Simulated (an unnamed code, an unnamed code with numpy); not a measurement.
# CdS (Hawleyite) under biaxial strain, [001] free, part 2 of 2

How do the gap, the valleys and the masses of CdS (Hawleyite) change in a film strained to its substrate, grown along [001]? The cell was relaxed beforehand at this level; its volume lies 2.4 % over that of the starting entry.

unnamed code; DFT r2SCAN, scalar-relativistic, plane waves, PAW; PAW set soft_1.

So far, gap on the ground-state mesh (eV): step 2 (tighter thresholds) 1.54; step 8 (band edges, strain +0.5 %) 1.51; step 10 (band edges, strain -1 %) 1.52; step 12 (band edges, strain +1 %) 1.48; step 14 (band edges, strain -1.5 %) 1.51.

### 16. Band edges, strain +1.5 %

Contents of input.yaml:

```yaml
crystal:
  lattice:
    - [0.0, 2.9837068089, 2.8727503184]
    - [2.9837068089, 0.0, 2.8727503184]
    - [2.9837068089, 2.9837068089, 0.0]
  atoms:
    - { symbol: Cd, position: [0.0, 0.0, 0.0] }
    - { symbol: S, position: [0.75, 0.75, 0.75] }
kpoints:
  mp_grid: { grid: [6, 6, 6] }
hamiltonian:
  xc: r2scan
  pseudopotentials: { kind: paw, paw: { folder: soft_1 } }
scf:
  occupations: { method: gaussian, width: 0.01 }
  n_extra_bands: 8
output:
  eigenvalues: true
  eigenstates:
    kpoints:
      - [0.0, 0.0, 0.0]
      - [0.0, 0.003798973, 0.003798973]
      - [0.003798973, 0.0, 0.003798973]
      - [0.003657699, 0.003657699, 0.0]
      - [0.00268628, 0.00268628, 0.00537256]
      - [-0.00268628, 0.00268628, 0.0]
      - [0.002586384, 0.005272664, 0.00268628]
      - [-0.002586384, 9.9896e-05, 0.00268628]
      [... 98 more points cut here ...]
checkpoint:
  read: start.run
  write: ck
  compress: false
  write_wavefunctions: false
  write_every: 100000
```

Command:

```sh
dft run input.yaml --threads 4 --pin off --max-ram 9216MiB --backend cpu --events-out ev --progress --plain --runs-dir out
```

The job ended after 5.2 s (4 threads of Arm Neoverse V1, shared host; peak memory 0.44 GiB).

Principal masses from central differences at 0.008 and 0.03 1/Å; none where several bands meet, where no mass tensor could be fitted or where the gap at the point is too small for a parabola; none for the valence maximum, since another band lies close below it and the curvature changes within a few kT or between the two step lengths. Band extrema:

| band | point | k1 | k2 | k3 | valleys in the zone | degeneracy | E - E_VBM (eV) | direct gap there (eV) | m1 (m_e) | m2 (m_e) | m3 (m_e) | DOS mass of one valley (m_e) | conductivity mass (m_e) | non-parabolicity (1/eV) |
| --- | --- | --- | --- | --- | --- | --- | --- | --- | --- | --- | --- | --- | --- | --- |
| conduction | Γ | 0 | 0 | 0 | 1 | 1 | 1.449 | 1.449 | 0.148 | 0.151 | 0.151 | 0.15 | 0.15 | - |
| valence | Γ | 0 | 0 | 0 | 1 | 1 | 0 | 1.449 | - | - | - | - | - | - |

The gap is 1.449 eV, -88 meV against the first member of the series.

### 17. Cell, strain -2 %

The cell differs from the one that the last finished run ended in (a 4.142 → 4.177 Å, b 4.142 → 4.177 Å, c 4.220 → 4.074 Å, α 59.4 → 60.8°, β 59.4 → 60.8°, γ 61.2 → 58.4°).

input.yaml, the sections that differ from step 16:

```yaml
crystal:
  lattice:
    - [0.0, 2.8808203672, 3.0248637722]
    - [2.8808203672, 0.0, 3.0248637722]
    - [2.8808203672, 2.8808203672, 0.0]
  atoms:
    - { symbol: Cd, position: [0.0, 0.0, 0.0] }
    - { symbol: S, position: [0.75, 0.75, 0.75] }
scf:
  occupations: { method: gaussian, width: 0.02 }
output:
  forces: true
  stress: true
  eigenvalues: true
# kpoints, hamiltonian: as in step 16
# checkpoint: removed
```

It took 2.3 s on 4 threads; peak memory 0.45 GiB.

With a free strain of +2.90 %, built into this cell, the stress on the free axis is gone.

### 18. Band edges, strain -2 %

input.yaml, the sections that differ from step 17:

```yaml
scf:
  occupations: { method: gaussian, width: 0.01 }
  n_extra_bands: 8
output:
  eigenvalues: true
  eigenstates:
    kpoints:
      - [0.0, 0.0, 0.0]
      - [0.0, 0.003667974, 0.003667974]
      - [0.003667974, 0.0, 0.003667974]
      - [0.003851376, 0.003851376, 0.0]
      - [0.00259365, 0.00259365, 0.005187299]
      - [-0.00259365, 0.00259365, 0.0]
      - [0.002723334, 0.005316984, 0.00259365]
      - [-0.002723334, -0.000129685, 0.00259365]
      [... 98 more points cut here ...]
checkpoint:
  read: start.run
  write: ck
  compress: false
  write_wavefunctions: false
  write_every: 100000
# crystal, kpoints, hamiltonian: as in step 17
```

Wall time 5.4 s (4 threads); peak memory 0.43 GiB.

Principal masses from central differences at 0.008 and 0.03 1/Å; none where several bands meet, where no mass tensor could be fitted or where the gap at the point is too small for a parabola. Band extrema:

| band | point | k1 | k2 | k3 | valleys in the zone | degeneracy | E - E_VBM (eV) | direct gap there (eV) | m1 (m_e) | m2 (m_e) | m3 (m_e) | DOS mass of one valley (m_e) | conductivity mass (m_e) | non-parabolicity (1/eV) |
| --- | --- | --- | --- | --- | --- | --- | --- | --- | --- | --- | --- | --- | --- | --- |
| conduction | Γ | 0 | 0 | 0 | 1 | 1 | 1.506 | 1.506 | 0.151 | 0.151 | 0.155 | 0.152 | 0.152 | - |
| valence | Γ | 0 | 0 | 0 | 1 | 2 | 0 | 1.506 | - | - | - | - | - | - |

The gap is 1.506 eV, -30 meV against the first member of the series.

### 19. Cell, strain +2 %

The cell differs from the one that the last finished run ended in (a 4.177 → 4.137 Å, b 4.177 → 4.137 Å, c 4.074 → 4.240 Å, α 60.8 → 59.2°, β 60.8 → 59.2°, γ 58.4 → 61.7°).

input.yaml, the sections that differ from step 18:

```yaml
crystal:
  lattice:
    - [0.0, 2.998404872, 2.8500976596]
    - [2.998404872, 0.0, 2.8500976596]
    - [2.998404872, 2.998404872, 0.0]
  atoms:
    - { symbol: Cd, position: [0.0, 0.0, 0.0] }
    - { symbol: S, position: [0.75, 0.75, 0.75] }
scf:
  occupations: { method: gaussian, width: 0.02 }
output:
  forces: true
  stress: true
  eigenvalues: true
# kpoints, hamiltonian: as in step 18
# checkpoint: removed
```

Wall time 2.1 s (4 threads); peak memory 0.46 GiB.

With a free strain of -3.04 %, built into this cell, the stress on the free axis is gone.

### 20. Band edges, strain +2 %

input.yaml, the sections that differ from step 19:

```yaml
scf:
  occupations: { method: gaussian, width: 0.01 }
  n_extra_bands: 8
output:
  eigenvalues: true
  eigenstates:
    kpoints:
      - [0.0, 0.0, 0.0]
      - [0.0, 0.003817688, 0.003817688]
      - [0.003817688, 0.0, 0.003817688]
      - [0.003628857, 0.003628857, 0.0]
      - [0.002699513, 0.002699513, 0.005399026]
      - [-0.002699513, 0.002699513, 0.0]
      - [0.002565989, 0.005265502, 0.002699513]
      - [-0.002565989, 0.000133523, 0.002699513]
      [... 98 more points cut here ...]
checkpoint:
  read: start.run
  write: ck
  compress: false
  write_wavefunctions: false
  write_every: 100000
# crystal, kpoints, hamiltonian: as in step 19
```

Elapsed: 5.4 s, on 4 threads; peak memory 0.43 GiB.

Principal masses from central differences at 0.008 and 0.03 1/Å; none where several bands meet, where no mass tensor could be fitted or where the gap at the point is too small for a parabola. Band extrema:

| band | point | k1 | k2 | k3 | valleys in the zone | degeneracy | E - E_VBM (eV) | direct gap there (eV) | m1 (m_e) | m2 (m_e) | m3 (m_e) | DOS mass of one valley (m_e) | conductivity mass (m_e) | non-parabolicity (1/eV) |
| --- | --- | --- | --- | --- | --- | --- | --- | --- | --- | --- | --- | --- | --- | --- |
| conduction | Γ | 0 | 0 | 0 | 1 | 1 | 1.422 | 1.422 | 0.147 | 0.151 | 0.151 | 0.15 | 0.15 | - |
| valence | Γ | 0 | 0 | 0 | 1 | 1 | 0 | 1.422 | 0.163 | 0.781 | 0.781 | 0.463 | 0.345 | - |

The gap is 1.422 eV, -115 meV against the first member of the series.

### 21. The series

This step: DFT r2SCAN, scalar-relativistic, plane waves, PAW; PAW set soft_1 (unnamed code with numpy post-processing).

In-plane strain imposed, axis 001 free. Series, by row:

| imposed strain | strain of the first free axis | strain of the second free axis | pressure (GPa) | volume (Å³/atom) | gap (eV) | VBM | CBM | electron conductivity mass (m_e) | hole conductivity mass (m_e) | next valence level below the top (eV) |
| --- | --- | --- | --- | --- | --- | --- | --- | --- | --- | --- |
| -0.02 | 0.029 | - | 0.66 | 25.1 | 1.506 | Γ | Γ | 0.152 | 0.902 | - |
| -0.015 | 0.02195 | - | 0.49 | 25.19 | 1.515 | Γ | Γ | 0.152 | 0.936 | - |
| -0.01 | 0.01484 | - | 0.31 | 25.27 | 1.522 | Γ | Γ | 0.152 | 0.974 | 0.0789 |
| -0.005 | 0.00742 | - | 0.16 | 25.34 | 1.53 | Γ | Γ | 0.152 | 0.99 | 0.0385 |
| 0 | 0 | - | 0 | 25.4 | 1.537 | Γ | Γ | 0.151 | 0.942 | - |
| 0.005 | -0.00742 | - | -0.16 | 25.47 | 1.506 | Γ | Γ | 0.151 | - | 0.0367 |
| 0.01 | -0.01484 | - | -0.31 | 25.53 | 1.477 | Γ | Γ | 0.15 | - | 0.0716 |
| 0.015 | -0.02275 | - | -0.44 | 25.57 | 1.449 | Γ | Γ | 0.15 | - | 0.1061 |
| 0.02 | -0.03045 | - | -0.59 | 25.62 | 1.422 | Γ | Γ | 0.15 | 0.345 | - |

### 22. Results

```yaml
strain_minus_2: gap 1.506 eV, electron conductivity mass 0.152 mₑ
strain_minus_1p5: gap 1.515 eV, electron conductivity mass 0.152 mₑ
strain_minus_1: gap 1.522 eV, electron conductivity mass 0.152 mₑ
strain_minus_0p5: gap 1.530 eV, electron conductivity mass 0.152 mₑ
strain_plus_0: gap 1.537 eV, electron conductivity mass 0.151 mₑ
strain_plus_0p5: gap 1.506 eV, electron conductivity mass 0.151 mₑ
strain_plus_1: gap 1.477 eV, electron conductivity mass 0.15 mₑ
strain_plus_1p5: gap 1.449 eV, electron conductivity mass 0.15 mₑ
strain_plus_2: gap 1.422 eV, electron conductivity mass 0.15 mₑ
```

Under compression the gap changes by -15 meV for each per cent of compression (line through 5 points, worst residual 0 meV). Under tension the gap changes by -57 meV for each per cent of tension (line through 5 points, worst residual 1 meV). At small strain the free axis responds with -1.48 times the imposed strain, which is −2C12/C11 in a cubic crystal. The strain splits the valence top: the next level lies 79 meV below it at -1 % and 72 meV below it at +1 %. Without spin–orbit coupling, spacings that are not well above its splitting, and the hole masses, are not those of the real crystal. The structure type is kept, and no dislocations or phase changes relieve the strain. Valleys keep the names that they have in the unstrained crystal. Masses in the series are curvatures where the edge is a single band and thermal averages where it is degenerate or crowded, so they are not all alike in kind. Semilocal functionals usually give gaps that are too small, and light masses that are too light along with them. Spin–orbit coupling is left out, which can shift and split bands of the heavier elements. The PAW files were made for PBE, whichever functional acts on the valence electrons.

[Launcher and loader lines and one remark on files are left out of these logs.]

[Logs are printed without paths, hosts, clocks, repeated set-up lines and the standing remarks that a program may print on its own settings, such as how far it seeks lower states.]

[Hosts, paths, dates, database ids (printed as entryN), source tags and the programs' standing remarks are cut or masked in the printed files.]
